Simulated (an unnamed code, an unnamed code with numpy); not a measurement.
# CaC2: band edges, effective masses and transport, part 2 of 2

Wanted: the gap, valleys, effective masses and constant-relaxation-time transport of CaC2.

unnamed code; DFT PBEsol, scalar-relativistic, plane waves, PAW; PAW set soft_1.

So far. Step 5 (Band mesh and path): On this path the gap is indirect, 1.06 eV, with the valence top between Γ and M and the conduction bottom at X. The least direct gap is 2.17 eV. Step 8 (Curvature at the band edges): The refined gap is 1.055 eV, within a few meV of the value on the ground-state mesh.

## Step 9: Transport from the interpolated bands

The bands are interpolated by star functions and summed on a fine mesh. With rigid bands and one relaxation time τ, the Seebeck coefficient is free of τ and the conductivities scale with it.

This step: DFT PBEsol, scalar-relativistic, plane waves, PAW; PAW set soft_1 (unnamed code with numpy post-processing).

Numbers from this step:

* hole density-of-states mass at 300 K: 3.86 m_e, all valleys
* electron density-of-states mass at 300 K: 0.848 m_e, all valleys; rough where light
* gap used: 1.055 eV

Rigid bands, constant relaxation time; rows that the mesh does not resolve are left out; y agrees with x. Transport, by row, the first 40 of 48 rows:

| T (K) | doping (cm^-3, + holes) | mu - E_VBM (eV) | S x (uV/K) | S z (uV/K) | sigma/tau x (1/(Ω m s)) | sigma/tau z (1/(Ω m s)) | kappa_e/tau x (W/(m K s)) | kappa_e/tau z (W/(m K s)) | S² sigma/tau x (W/(m K² s)) | S² sigma/tau z (W/(m K² s)) | R_H, B along z (cm³/C) | Lorenz number (1e-8 V²/K²) | conductivity mass (m_e) | minority/majority carriers | mean S with tau ~ 1/DOS (uV/K) |
| --- | --- | --- | --- | --- | --- | --- | --- | --- | --- | --- | --- | --- | --- | --- | --- |
| 300 | -1.00e21 | 1.468 | -26.2 | -25.5 | 4.75e19 | 7.93e19 | 3.43e14 | 5.72e14 | 3.27e10 | 5.15e10 | -0.00391 | 2.41 | 0.485 | 4.20e-26 | -15 |
| 300 | -3.00e20 | 1.243 | -56.2 | -55.4 | 1.51e19 | 2.53e19 | 1.04e14 | 1.76e14 | 4.75e10 | 7.76e10 | -0.0129 | 2.31 | 0.458 | 8.20e-22 | -36.1 |
| 300 | -1.00e20 | 1.141 | -107.5 | -103.4 | 5.10e18 | 8.88e18 | 3.27e13 | 5.70e13 | 5.89e10 | 9.50e10 | -0.0386 | 2.14 | 0.443 | 1.30e-19 | -74.4 |
| 300 | -3.00e19 | 1.08 | -188.5 | -182.8 | 1.54e18 | 2.77e18 | 9.11e12 | 1.61e13 | 5.46e10 | 9.26e10 | -0.13 | 1.96 | 0.434 | 4.50e-18 | -146.4 |
| 300 | -1.00e19 | 1.042 | -275.9 | -269.7 | 5.12e17 | 9.37e17 | 2.92e12 | 5.21e12 | 3.89e10 | 6.81e10 | -0.39 | 1.88 | 0.431 | 5.80e-17 | -230.2 |
| 300 | -3.00e18 | 1.008 | -377.1 | -370.7 | 1.53e17 | 2.82e17 | 8.61e11 | 1.54e12 | 2.18e10 | 3.88e10 | -1.3 | 1.85 | 0.43 | 7.40e-16 | -329.9 |
| 300 | -1.00e18 | 0.9787 | -471 | -464.5 | 5.11e16 | 9.43e16 | 2.86e11 | 5.11e11 | 1.13e10 | 2.04e10 | -3.89 | 1.84 | 0.43 | 6.90e-15 | -423.3 |
| 300 | -1.00e17 | 0.9188 | -669.1 | -662.6 | 5.11e15 | 9.44e15 | 2.85e10 | 5.10e10 | 2.29e9 | 4.14e9 | -38.9 | 1.83 | 0.43 | 7.00e-13 | -621.2 |
| 300 | 1.00e17 | 0.1952 | 845.6 | 869.4 | 1.23e15 | 7.61e14 | 5.92e9 | 4.58e9 | 8.78e8 | 5.75e8 | 62.3 | 1.7 | 2.63 | 7.00e-13 | 827.1 |
| 300 | 1.00e18 | 0.1356 | 647.2 | 671 | 1.23e16 | 7.61e15 | 5.92e10 | 4.58e10 | 5.14e9 | 3.43e9 | 6.23 | 1.7 | 2.63 | 7.00e-15 | 628.7 |
| 300 | 3.00e18 | 0.1071 | 552.5 | 576.4 | 3.68e16 | 2.28e16 | 1.78e11 | 1.38e11 | 1.12e10 | 7.59e9 | 2.08 | 1.7 | 2.63 | 7.70e-16 | 534.2 |
| 300 | 1.00e19 | 0.0756 | 448.9 | 472.9 | 1.23e17 | 7.62e16 | 5.94e11 | 4.60e11 | 2.47e10 | 1.71e10 | 0.623 | 1.71 | 2.63 | 6.90e-17 | 430.8 |
| 300 | 3.00e19 | 0.0461 | 354.7 | 379.1 | 3.68e17 | 2.30e17 | 1.80e12 | 1.39e12 | 4.63e10 | 3.30e10 | 0.208 | 1.72 | 2.63 | 7.30e-18 | 337.2 |
| 300 | 1.00e20 | 0.0111 | 252.5 | 277.9 | 1.22e18 | 7.78e17 | 6.13e12 | 4.74e12 | 7.79e10 | 6.01e10 | 0.0623 | 1.76 | 2.62 | 5.70e-19 | 236.9 |
| 300 | 3.00e20 | -0.0286 | 162.7 | 189.2 | 3.64e18 | 2.46e18 | 1.95e13 | 1.53e13 | 9.62e10 | 8.81e10 | 0.0208 | 1.86 | 2.61 | 4.10e-20 | 150.3 |
| 300 | 1.00e21 | -0.1018 | 78.8 | 101.6 | 1.17e19 | 9.84e18 | 7.36e13 | 6.51e13 | 7.29e10 | 1.02e11 | 0.0062 | 2.12 | 2.54 | 7.20e-22 | 69.5 |
| 600 | -1.00e21 | 1.463 | -51.8 | -50.8 | 4.73e19 | 7.88e19 | 6.61e14 | 1.10e15 | 1.27e11 | 2.04e11 | -0.00391 | 2.33 | 0.487 | 2.40e-13 | -30.8 |
| 600 | -3.00e20 | 1.232 | -105 | -103.8 | 1.49e19 | 2.51e19 | 1.90e14 | 3.22e14 | 1.64e11 | 2.70e11 | -0.0129 | 2.13 | 0.462 | 6.90e-11 | -72.5 |
| 600 | -1.00e20 | 1.117 | -177.7 | -174.2 | 5.04e18 | 8.66e18 | 5.98e13 | 1.03e14 | 1.59e11 | 2.63e11 | -0.0386 | 1.98 | 0.451 | 1.90e-9 | -135.8 |
| 600 | -3.00e19 | 1.033 | -272.2 | -267.5 | 1.52e18 | 2.65e18 | 1.73e13 | 3.01e13 | 1.13e11 | 1.90e11 | -0.129 | 1.89 | 0.446 | 3.30e-8 | -225.2 |
| 600 | -1.00e19 | 0.9699 | -364.1 | -358.9 | 5.07e17 | 8.90e17 | 5.69e12 | 9.91e12 | 6.72e10 | 1.15e11 | -0.387 | 1.86 | 0.444 | 3.30e-7 | -315.4 |
| 600 | -3.00e18 | 0.9053 | -466.8 | -461.5 | 1.52e17 | 2.68e17 | 1.70e12 | 2.96e12 | 3.32e10 | 5.70e10 | -1.29 | 1.85 | 0.443 | 3.90e-6 | -417.6 |
| 600 | -1.00e18 | 0.8479 | -561.2 | -555.9 | 5.08e16 | 8.92e16 | 5.67e11 | 9.87e11 | 1.60e10 | 2.76e10 | -3.87 | 1.85 | 0.443 | 3.50e-5 | -511.8 |
| 600 | -1.00e17 | 0.7287 | -757.4 | -753.1 | 5.10e15 | 8.96e15 | 6.84e10 | 1.08e11 | 2.92e9 | 5.08e9 | -38.5 | 2.13 | 0.443 | 0.0035 | -709.5 |
| 600 | 1.00e17 | 0.4365 | 885.1 | 881.5 | 1.20e15 | 9.65e14 | 6.09e10 | 9.96e10 | 9.41e8 | 7.50e8 | 57.6 | 11 | 2.52 | 0.0035 | 628.5 |
| 600 | 1.00e18 | 0.3176 | 718.9 | 754.2 | 1.18e16 | 9.31e15 | 1.17e11 | 1.23e11 | 6.09e9 | 5.30e9 | 6.21 | 1.81 | 2.57 | 3.50e-5 | 699.3 |
| 600 | 3.00e18 | 0.2607 | 624.6 | 660.2 | 3.54e16 | 2.79e16 | 3.38e11 | 3.44e11 | 1.38e10 | 1.22e10 | 2.07 | 1.72 | 2.57 | 3.90e-6 | 607.4 |
| 600 | 1.00e19 | 0.1981 | 520.9 | 556.6 | 1.18e17 | 9.32e16 | 1.12e12 | 1.14e12 | 3.20e10 | 2.89e10 | 0.621 | 1.71 | 2.57 | 3.50e-7 | 504.1 |
| 600 | 3.00e19 | 0.1404 | 426.4 | 462.1 | 3.53e17 | 2.80e17 | 3.37e12 | 3.43e12 | 6.42e10 | 5.99e10 | 0.207 | 1.72 | 2.57 | 3.80e-8 | 409.7 |
| 600 | 1.00e20 | 0.0749 | 323.3 | 358.8 | 1.17e18 | 9.46e17 | 1.14e13 | 1.16e13 | 1.23e11 | 1.22e11 | 0.0621 | 1.74 | 2.57 | 3.20e-9 | 306.9 |
| 600 | 3.00e20 | 0.0089 | 230.6 | 265.7 | 3.50e18 | 2.93e18 | 3.50e13 | 3.64e13 | 1.86e11 | 2.07e11 | 0.0207 | 1.79 | 2.56 | 3.00e-10 | 214.7 |
| 600 | 1.00e21 | -0.0867 | 135.1 | 167.8 | 1.13e19 | 1.08e19 | 1.25e14 | 1.41e14 | 2.07e11 | 3.03e11 | 0.00617 | 1.95 | 2.53 | 1.40e-11 | 119.3 |
| 900 | -1.00e21 | 1.454 | -76 | -74.9 | 4.70e19 | 7.82e19 | 9.45e14 | 1.57e15 | 2.72e11 | 4.38e11 | -0.00391 | 2.23 | 0.491 | 5.70e-9 | -47.3 |
| 900 | -3.00e20 | 1.212 | -143.9 | -142.3 | 1.47e19 | 2.48e19 | 2.69e14 | 4.52e14 | 3.05e11 | 5.02e11 | -0.0129 | 2.03 | 0.467 | 4.30e-7 | -104.7 |
| 900 | -1.00e20 | 1.079 | -225 | -222.3 | 4.98e18 | 8.47e18 | 8.59e13 | 1.46e14 | 2.52e11 | 4.18e11 | -0.0387 | 1.92 | 0.459 | 7.20e-6 | -179.6 |
| 900 | -3.00e19 | 0.9673 | -323.5 | -320 | 1.50e18 | 2.57e18 | 2.53e13 | 4.33e13 | 1.57e11 | 2.63e11 | -0.129 | 1.87 | 0.455 | 1.00e-4 | -275 |
| 900 | -1.00e19 | 0.877 | -416.2 | -412.7 | 5.01e17 | 8.62e17 | 8.61e12 | 1.46e13 | 8.69e10 | 1.47e11 | -0.387 | 1.9 | 0.454 | 9.70e-4 | -367.1 |
| 900 | -3.00e18 | 0.7826 | -515.1 | -512.9 | 1.52e17 | 2.62e17 | 3.35e12 | 5.17e12 | 4.04e10 | 6.89e10 | -1.27 | 2.33 | 0.453 | 0.011 | -468.7 |
| 900 | -1.00e18 | 0.7028 | -577.7 | -586.3 | 5.57e16 | 9.51e16 | 3.18e12 | 3.86e12 | 1.86e10 | 3.27e10 | -3.39 | 5.5 | - | 0.084 | -553.6 |
| 900 | -1.00e17 | 0.619 | -478.7 | -561.9 | 2.16e16 | 3.49e16 | 6.18e12 | 6.83e12 | 4.96e9 | 1.10e10 | -7.26 | 27.3 | - | 0.73 | -621.5 |

Mean of the diagonal. Seebeck coefficient against p-type doping:

| p-type doping (cm^-3) | 300 K (μV/K) | 600 K (μV/K) | 900 K (μV/K) |
| --- | --- | --- | --- |
| 1.0e17 | 854 | 884 | -402 |
| 1.0e18 | 655 | 731 | 264 |
| 3.0e18 | 560 | 636 | 589 |
| 1.0e19 | 457 | 533 | 570 |
| 3.0e19 | 363 | 438 | 484 |
| 1.0e20 | 261 | 335 | 382 |
| 3.0e20 | 172 | 242 | 288 |
| 1.0e21 | 86.4 | 146 | 189 |

The density of states has structure finer than the step of the table below, so its rows give means over 0.2 eV, whole bins alone (the curve runs from -1.5 to 2.54 eV). Peaks (eV: height): -1.24: 2.26, -0.54: 2.54.

Table of density of states by energy, zero at the valence-band maximum; means over each step:

energy (eV), density of states (states/eV/cell) and a bar:
```
     -1.4       1.00 ############
     -1.2       1.78 ######################
     -1.0       1.88 #######################
     -0.8       2.28 ############################
     -0.6       2.43 ##############################
     -0.4       1.21 ###############
     -0.2       0.69 ########
      0.0       0.22 ###
      0.2       0.00 
      0.4       0.00 
      0.6       0.00 
      0.8       0.00 
      1.0       0.01 
      1.2       0.09 #
      1.4       0.16 ##
      1.6       0.21 ###
      1.8       0.26 ###
      2.0       0.31 ####
      2.2       0.37 #####
      2.4       0.42 #####
```

The hot, lightly doped rows show conduction by both carriers. Its onset is set by the gap, which a semilocal level does not get right.

Settings: bands on 16×16×16 points, 2114 star functions (5 a point), sums on 96×96×112; no shift of the gap.

The thermal density-of-states mass of electrons, 0.85 mₑ, agrees with 0.83 mₑ from the curvature and the valley count.

## Step 10: What came out

| Item | Value |
| --- | --- |
| gap | 1.055 eV, indirect |
| valence-band maximum | Γ–M at 0.81 |
| conduction-band minimum | X |
| electron masses (mₑ) | 0.307, 0.33, 1.42 |
| electron valleys | 2 |
| hole masses (mₑ) | 2.23, 2.23, 2.75 |
| hole valleys | 2 |
| Seebeck coefficient at 300 K, n-type 1e19 cm⁻³ (x, y, z) | -276, -276, -270 µV/K |
| Seebeck coefficient at 300 K, p-type 1e19 cm⁻³ (x, y, z) | 449, 449, 473 µV/K |

CaC2 has an indirect gap of 1.06 eV at this level, from Γ–M at 0.81 to X, with conductivity masses of 0.43 mₑ (from the curvature) for electrons and 2.4 mₑ for holes. The conduction valley is strongly anisotropic: its heaviest mass is 4.6 times its lightest. At 1e20 cm⁻³ and 300 K the power factor over τ is about equal for electrons and holes. At low doping and high temperature, carriers excited across this gap cut the Seebeck coefficient and raise the Lorenz number. Between 1e17 and 1e18 cm⁻³ the Seebeck coefficient of holes falls by 198 µV/K, the (k/e) ln 10 = 198 µV/K a decade of a non-degenerate gas. Semilocal functionals usually give gaps that are too small, and light masses that are too light along with them. Principal masses come from a fit over all directions and scatter against single directions by up to about 15 % where the bands are not parabolic. The PAW files were made for PBE, whichever functional acts on the valence electrons.

Wall times in the study that this comes from, which may hold more runs than are used here (unnamed code, PBEsol, CaC2, 3 atoms, cutoff 420 eV), all on 4 threads of Arm Neoverse V1, shared host:

| run | k-mesh | dense mesh | runs | wall time |
| --- | --- | --- | --- | --- |
| SCF | 6×6×6 | – | 1 | 0.56 s |
| cell relaxation | 10×10×10 | – | 2 | 4.5 to 7.5 s each |
| SCF, dense-mesh levels and bands, from a saved state | 10×10×10 | 16×16×16 | 1 | 3.8 s |
| SCF and states at listed k-points, from a saved state | 10×10×10 | – | 3 | 1.6 to 2.5 s each |

Each time is that of one step. Some steps read the files of earlier runs, which need not all be listed here.

[Launcher and loader lines and one remark on files are left out of these logs.]

[Logs are printed without paths, hosts, clocks, repeated set-up lines and the standing remarks that a program may print on its own settings, such as how far it seeks lower states.]

[Hosts, paths, dates, database ids (printed as entryN), source tags and the programs' standing remarks are cut or masked in the printed files.]
